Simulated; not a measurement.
# What other settings do to the phonons of Al (Fm-3m, 1 atom in the cell)

Aim: a phonon run on Al (Fm-3m, 1 atom in the cell) at the usual settings, then tests of other inputs against it.

Main program and level: unnamed code; DFT LDA, scalar-relativistic, plane waves, norm-conserving pseudopotentials.

**1. Starting point**

It takes space group Fm-3m (No. 225, cubic). Conventional cell: a = 3.979 Å, b = 3.979 Å, c = 3.979 Å, α = 90.00°, β = 90.00°, γ = 90.00°. Nearest to Al lie 12 Al at 2.81 Å.

**2. Phonons on a q mesh**

The cell comes from relaxations at this level that are not shown. Stability and thermal properties need the whole zone. Linear response on a 4×4×4 q mesh gives force constants as far as a supercell of that size would.

File input.yaml:

```yaml
crystal:
  lattice:
    - [0.0, 1.9893351911, 1.9893351911]
    - [1.9893351911, 0.0, 1.9893351911]
    - [1.9893351911, 1.9893351911, 0.0]
  atoms:
    - { symbol: Al, position: [0.0, 0.0, 0.0] }
kpoints:
  mp_grid: { grid: [16, 16, 16] }
hamiltonian:
  xc: lda
  pseudopotentials: { kind: nc }
scf:
  occupations: { method: methfessel_paxton, width: 0.15 }
output:
  eigenvalues: true
phonons:
  method: dfpt
  qmesh: [4, 4, 4]
  temperatures: { t_max: 1000, t_step: 50 }
  qpath:
    path:
      - [[0.0, 0.0, 0.0], [0.5, 0.0, 0.5], [0.625, 0.25, 0.625]]
      - [[0.375, 0.375, 0.75], [0.0, 0.0, 0.0], [0.5, 0.5, 0.5], [0.5, 0.25, 0.75], [0.5, 0.0, 0.5]]
    npoints: 10
```

The run is started by

```console
$ dft run input.yaml --threads 4 --pin off --max-ram 7168MiB --backend cpu --events-out ev --progress --plain --runs-dir out
```

What it wrote:

```text
Engine: dft, aarch64-unknown-linux-gnu
Pseudopotentials: kind: nc
Pseudopotential: Al, nc, valence charge 3, recommended cutoff 598.650497 eV (normal), Al.nc.paw (PseudoDojo's, or run here from an input of PseudoDojo's: the run reads no file of this project's for it)
Functional definition: SPW92
  exchange = slater_x
  correlation = pw_c
Crystal: 1 atoms, lattice volume = 15.745 Å³
Basis set: ecut = 598.650497 eV, 531 PW (Γ), exchange–correlation on 48×48×48 points (8 copies of the dense FFT grid, shifted against one another)
Bands: 6, of which v1, the nominal top of the filled ones, is band 2 counted from 1 (1 counted from 0)
Symmetry: 48 space group operations
k-points: 145 of 4096
Non-local potential: Al, projectors of the file, l = 0: 2, l = 1: 2, l = 2: 2
Initial density: superposition of atomic densities (chi_scale 0.1, normalization cell)
Initial wavefunctions: pseudopotential atomic-orbital guess
Functional: x = slater, c = lda
SCF iter   1: F=—  HF=-64.336313 eV  |F-HF|=—  |Δ(HF+E_count)|=         —  Δρ=2.22e-2  dr2=7.41e-2  ethr=3.10e-3  ⟨swp⟩=5.5  Hψ=8364  notcnv=0
preconditioner: auto → none  [insulator: Δε(μ)=0.101 eV  Ē_g=13.576 eV  σ=0.150 eV  W_gap=0.53  n_scr=0 (ndim 8)  ℏωp=16.2 eV  f_vac=0.000  D(μ)=0.24/eV (n_scr^D=0)  ε∞_Penn≈2.4]
SCF iter   2: F=—  HF=-64.315940 eV  |F-HF|=—  |Δ(HF+E_count)|=   2.04e-2  S|Δr|=    0.00e0  Δρ=1.04e-2  dr2=1.62e-2  ethr=2.47e-3  ⟨swp⟩=1.0  Hψ=2030  notcnv=0
SCF iter   3: F=—  HF=-64.310398 eV  |F-HF|=—  |Δ(HF+E_count)|=   5.54e-3  S|Δr|=    0.00e0  Δρ=2.16e-4  dr2=7.13e-6  ethr=5.40e-4  ⟨swp⟩=1.0  Hψ=805  notcnv=0
SCF iter   4: F=—  HF=-64.310411 eV  |F-HF|=—  |Δ(HF+E_count)|=   1.34e-5  S|Δr|=    0.00e0  Δρ=2.42e-5  dr2=3.04e-8  ethr=2.38e-7  ⟨swp⟩=2.6  Hψ=1148  notcnv=0
SCF iter   5: F=—  HF=-64.310412 eV  |F-HF|=—  |Δ(HF+E_count)|=   4.81e-7  S|Δr|=    0.00e0  Δρ=4.86e-6  dr2=9.95e-10  ethr=1.01e-9  ⟨swp⟩=1.6  Hψ=897  notcnv=0  defer=2
SCF iter   6: F=-64.310412 eV  HF=-64.310412 eV  |F-HF|=1.42e-13  |Δ(HF+E_count)|=  5.78e-10  S|Δr|=    0.00e0  Δρ=8.41e-8  dr2=9.63e-13  ethr=1.00e-12  ⟨swp⟩=7.6  Hψ=5306  notcnv=0
SCF 1 converged in 6 iterations: F = -64.310412 eV  dr2 = 9.63e-13
NSCF: frozen V_eff on 145 k-points
WARN: eigensolver did not converge in 10 slots of this pass, the one above among them; of largest residual over every band (k=63): 1 band(s) unlocked (lowest unlocked band 5, counted from 0; max residual 1.34e-2 eV among the unlocked bands, 1.34e-2 eV over every band); of lowest unlocked band (k=1): band 5
NSCF: frozen V_eff on 349 k-points
DFPT response loops at q = (0, 0, 0) (fractional): preconditioner auto → Kerker (q_TF=auto, 2.070 Å⁻¹) (partly filled bands, converged f_vac=0.000); β = 1.00, the filter's whole step (`scf.mixing.beta` (0.50) is not read by the response loops under this deck's `scf.mixing.preconditioner`; to damp them name `kerker` or `kerker_dos`, under which they read `scf.mixing.beta`, and type it under 1.00, their step now; both keys bind the ground state too); Broyden in place of MSR1
NSCF: frozen V_eff on 4352 k-points
DFPT response loops at q = (0, 0, 0.25) (fractional): mixed as the last ones told, above
NSCF: frozen V_eff on 2196 k-points
DFPT response loops at q = (0, 0, -0.5) (fractional): mixed as the last ones told, above
NSCF: frozen V_eff on 2320 k-points
DFPT response loops at q = (0, 0.25, 0.25) (fractional): mixed as the last ones told, above
NSCF: frozen V_eff on 8192 k-points
DFPT response loops at q = (0, 0.25, -0.5) (fractional): mixed as the last ones told, above
NSCF: frozen V_eff on 4352 k-points
DFPT response loops at q = (0, 0.25, -0.25) (fractional): mixed as the last ones told, above
NSCF: frozen V_eff on 1242 k-points
DFPT response loops at q = (0, -0.5, -0.5) (fractional): mixed as the last ones told, above
NSCF: frozen V_eff on 2320 k-points
DFPT response loops at q = (0.25, -0.5, -0.25) (fractional): mixed as the last ones told, above
SCF converged after 6 iterations
Stability not checked: this state was not tested for a lower state beside it, because cold or Methfessel-Paxton smearing, or corrected tetrahedra, fill the levels in a way that the test cannot read (fill_not_monotonic; see scf.lower_state_search)
Free energy (F): -64.310412 eV
Harris-Foulkes:  -64.310412 eV  (|F-HF|=1.42e-13)
Internal energy: -64.311014 eV  (E = F + TS)
E sigma→0 (E₀):  -64.310562 eV
Entropy (-TS):   0.000602 eV (0.602 meV/atom)
Fermi energy:    8.233626 eV
--- Per-component energies (eV) ---
  E_band       = 10.972540
  E_kinetic    = 24.052152
  E_local      = 5.148478  (includes V_loc(G=0)·N_el)
  E_nonlocal   = 11.658782
  E_hartree    = 0.101136
  E_xc         = -30.600449
  E_vxc        = -30.089144  (∫ρ·V_xc dr)
  E_ewald      = -74.671114
  E_smearing   = 0.000602  (= −TS)
  E_closure    = 0.000000  (closes the sum)
  Σ components = -64.310412   (vs F -64.310412, Δ=0.00e0)
--- Band table (eV; the first three rows and the last of 145) ---
  k-point 0: bands = ["-3.2307", "21.0349", "21.0349", "21.0349", "22.6622", "22.6622"]
  k-point 1: bands = ["-3.1214", "19.2546", "20.6758", "20.6758", "23.1880", "23.1880"]
  k-point 2: bands = ["-2.7942", "16.6982", "20.1126", "20.1126", "23.3086", "24.1880"]
  k-point 144: bands = ["7.3147", "7.3147", "8.3349", "9.4433", "24.3637", "24.3637"]
--- Phonons (Γ-DFPT): 1 representative perturbation + reference (Σ response iterations 2) ---
  ASR residual: 2.701e-5 → 0.000e0 eV/Å²; symmetrization residual: 6.776e-21 eV/Å²
  ASR residual per site (eV/Å²): 2.70e-5
  Γ frequencies (cm⁻¹): 0.00 0.00 0.00
--- Phonons (arbitrary-q DFPT): 8 irreducible q on the 4×4×4 mesh ---
  q = [0.0000, 0.0000, 0.0000] (star 1, of the zone-centre solve; hermiticity 4.56e-27, symmetrization 6.27e-16): 0.00 0.00 0.00
  q = [0.0000, 0.0000, 0.2500] (star 8, 1 solved perturbation on 2176 of 4096 k-point pairs; hermiticity 1.31e-15, symmetrization 1.09e-14, the responses' own estimated error 5.8e-5 eV/Å²): 115.47 115.47 236.50
  q = [0.0000, 0.0000, -0.5000] (star 4, 1 solved perturbation on 1098 of 4096 k-point pairs; hermiticity 2.28e-9, symmetrization 1.14e-9, the responses' own estimated error 8.6e-5 eV/Å²): 144.73 144.73 327.92
  q = [0.0000, 0.2500, 0.2500] (star 6, 2 solved perturbations in 1808 linear systems a pass and spin channel, the states on 1160 of 4096 k-point pairs; hermiticity 3.34e-15, symmetrization 2.39e-15, the responses' own estimated error 5.6e-5 eV/Å²): 144.22 144.22 252.25
  q = [0.0000, 0.2500, -0.5000] (star 24, 2 solved perturbations in 6272 linear systems a pass and spin channel, the states on 4096 of 4096 k-point pairs; hermiticity 1.26e-7, symmetrization 8.67e-10, the responses' own estimated error 1.0e-4 eV/Å²): 177.72 226.36 301.31
  q = [0.0000, 0.2500, -0.2500] (star 12, 2 solved perturbations in 3336 linear systems a pass and spin channel, the states on 2176 of 4096 k-point pairs; hermiticity 3.85e-16, symmetrization 6.52e-15, the responses' own estimated error 6.5e-5 eV/Å²): 160.01 222.89 280.47
  q = [0.0000, -0.5000, -0.5000] (star 3, 2 solved perturbations in 970 linear systems a pass and spin channel, the states on 621 of 4096 k-point pairs; hermiticity 7.47e-11, symmetrization 1.02e-10, the responses' own estimated error 1.2e-4 eV/Å²): 204.61 204.61 337.10
  q = [0.2500, -0.5000, -0.2500] (star 6, 2 solved perturbations in 1749 linear systems a pass and spin channel, the states on 1160 of 4096 k-point pairs; hermiticity 2.98e-9, symmetrization 1.49e-9, the responses' own estimated error 1.1e-4 eV/Å²): 223.82 277.26 277.26
  sum rule: each row above includes the acoustic sum rule's correction from the zone centre's row sums; it moved no ω² by more than (0.52 cm⁻¹)²
  mesh force constants: q→R imaginary residual 0.00e0; ASR residual 2.701e-5 → 0.000e0 eV/Å²; symmetrization residual 6.217e-15 eV/Å²
  interpolated dispersion: 62 rows × 3 modes
  density of states and harmonic sums: on the 28×28×28 q-mesh, interpolated from the force constants of a 4×4×4 supercell (no non-analytic term)
  largest difference from the sums on the solved wave vectors: F 9.31e-3 eV, S 1.33e-5 and C_V 4.03e-6 eV/K
  zero-point energy: 0.040143 eV/cell   skipped modes (ω ≤ 0): 3   left out of the sums: 4.56e-5 of the cell's modes: C_V's classical limit lies that fraction below 3 k_B per atom; for a crystal, a wire or a layer, F and S can be off by more, and a phonons.interpolated_qmesh denser along its periods is the remedy for the sampling
```

Elapsed: 66 s, on 4 threads of Arm Neoverse N1, shared host; peak memory 1.7 GiB.

In the SCF lines HF is the Harris–Foulkes energy and dr2 the Hartree energy of the density residual, in eV; the loop may stop once dr2 is under the threshold and the program's other checks hold. Hψ counts applications of the Hamiltonian.

This step gave:

| Property | Result |
| --- | --- |
| volume per atom | 15.75 Å³ |
| gap on the k-mesh | 0 eV |
| sum-rule residual before enforcement | 2.70e-5 eV/Å² |
| lowest frequency on the path | 0 cm⁻¹ |
| highest frequency on the path or at a solved wavevector | 337.1 cm⁻¹ |
| mean frequency | 215.9 cm⁻¹ |
| Debye temperature (second moment) | 418 K |
| logarithmic mean frequency | 205.5 cm⁻¹ |
| lowest mode on the q mesh (acoustic modes at Γ apart) | 115.5 cm⁻¹ |
| zero-point energy per atom | 40.14 meV |
| heat capacity at 300 K | 22.69 J/(mol atoms K) |
| vibrational entropy at 300 K | 26.48 J/(mol atoms K) |

Frequencies (cm⁻¹) solved at each irreducible wavevector; negative means imaginary. Frequencies by wavevector, by row:

```
q in reciprocal lattice units  star  mode 1  mode 2  mode 3
                        0 0 0     1       0       0       0
                     0 0 0.25     8   115.5   115.5   236.5
                     0 0 -0.5     4   144.7   144.7   327.9
                  0 0.25 0.25     6   144.2   144.2   252.2
                  0 0.25 -0.5    24   177.7   226.4   301.3
                 0 0.25 -0.25    12     160   222.9   280.5
                  0 -0.5 -0.5     3   204.6   204.6   337.1
              0.25 -0.5 -0.25     6   223.8   277.3   277.3
```

Symmetry leaves 8 wavevectors to solve. The lowest mode among them, the acoustic zeros apart, lies at q = (0, 0, 0.25) and is real, 115 cm⁻¹.

**3. Test: response accuracy high**

The change under test: response accuracy high. The key sets when the response loops end. Against the base run the input also has a 2×2×2 q mesh.

input.yaml: that of step 2 with these lines changed.

```diff
@@ -18,3 +18,3 @@
   method: dfpt
-  qmesh: [4, 4, 4]
+  qmesh: [2, 2, 2]
   temperatures: { t_max: 1000, t_step: 50 }
@@ -25 +25,2 @@
     npoints: 10
+  response_accuracy: high
```

What it wrote:

```text
[...]
Crystal: 1 atoms, lattice volume = 15.745 Å³
Basis set: ecut = 598.650497 eV, 531 PW (Γ), exchange–correlation on 48×48×48 points (8 copies of the dense FFT grid, shifted against one another)
Bands: 6, of which v1, the nominal top of the filled ones, is band 2 counted from 1 (1 counted from 0)
Symmetry: 48 space group operations
k-points: 145 of 4096
[...]
SCF iter   1: F=—  HF=-64.336313 eV  |F-HF|=—  |Δ(HF+E_count)|=         —  Δρ=2.22e-2  dr2=7.41e-2  ethr=3.10e-3  ⟨swp⟩=5.5  Hψ=8364  notcnv=0
[...]
SCF iter   6: F=-64.310412 eV  HF=-64.310412 eV  |F-HF|=1.42e-13  |Δ(HF+E_count)|=  5.78e-10  S|Δr|=    0.00e0  Δρ=8.41e-8  dr2=9.63e-13  ethr=1.00e-12  ⟨swp⟩=7.6  Hψ=5306  notcnv=0
SCF 1 converged in 6 iterations: F = -64.310412 eV  dr2 = 9.63e-13
NSCF: frozen V_eff on 145 k-points
[...]
SCF converged after 6 iterations
[...]
Free energy (F): -64.310412 eV
[...]
Internal energy: -64.311014 eV  (E = F + TS)
E sigma→0 (E₀):  -64.310562 eV
Entropy (-TS):   0.000602 eV (0.602 meV/atom)
Fermi energy:    8.233626 eV
[...]
--- Band table (eV; the first three rows and the last of 145) ---
[...]
ASR residual: 2.657e-5 → 0.000e0 eV/Å²; symmetrization residual: 6.776e-21 eV/Å²
  ASR residual per site (eV/Å²): 2.66e-5
  Γ frequencies (cm⁻¹): 0.00 0.00 0.00
--- Phonons (arbitrary-q DFPT): 3 irreducible q on the 2×2×2 mesh ---
[...]
interpolated dispersion: 62 rows × 3 modes
[...]
```

It took 17 s on 4 threads; peak memory 0.65 GiB; 36 s of CPU time.

This step gave:

```yaml
sum_rule_residual_before_enforcement: 2.66e-5 eV/Å²
mean_frequency: 212.3 cm⁻¹
lowest_mode_on_the_q_mesh_acoustic_modes_at_gamma_apart: 144.7 cm⁻¹
```

Frequencies (cm⁻¹) solved at each irreducible wavevector; negative means imaginary. Frequencies by wavevector, by row:

```csv
q in reciprocal lattice units,star,mode 1,mode 2,mode 3
0 0 0,1,0,0,0
0 0 -0.5,4,144.7,144.7,327.9
0 -0.5 -0.5,3,204.6,204.6,337.1
```

With response accuracy high the modes at the wavevectors that both meshes hold move by less than 0.1 cm⁻¹.

(Continued in part 2 of 2.)

[Logs are printed without paths, hosts, clocks, repeated set-up lines and the standing remarks that a program may print on its own settings, such as how far it seeks lower states.]

[Hosts, paths, dates, database ids (printed as entryN), source tags and the programs' standing remarks are cut or masked in the printed files.]
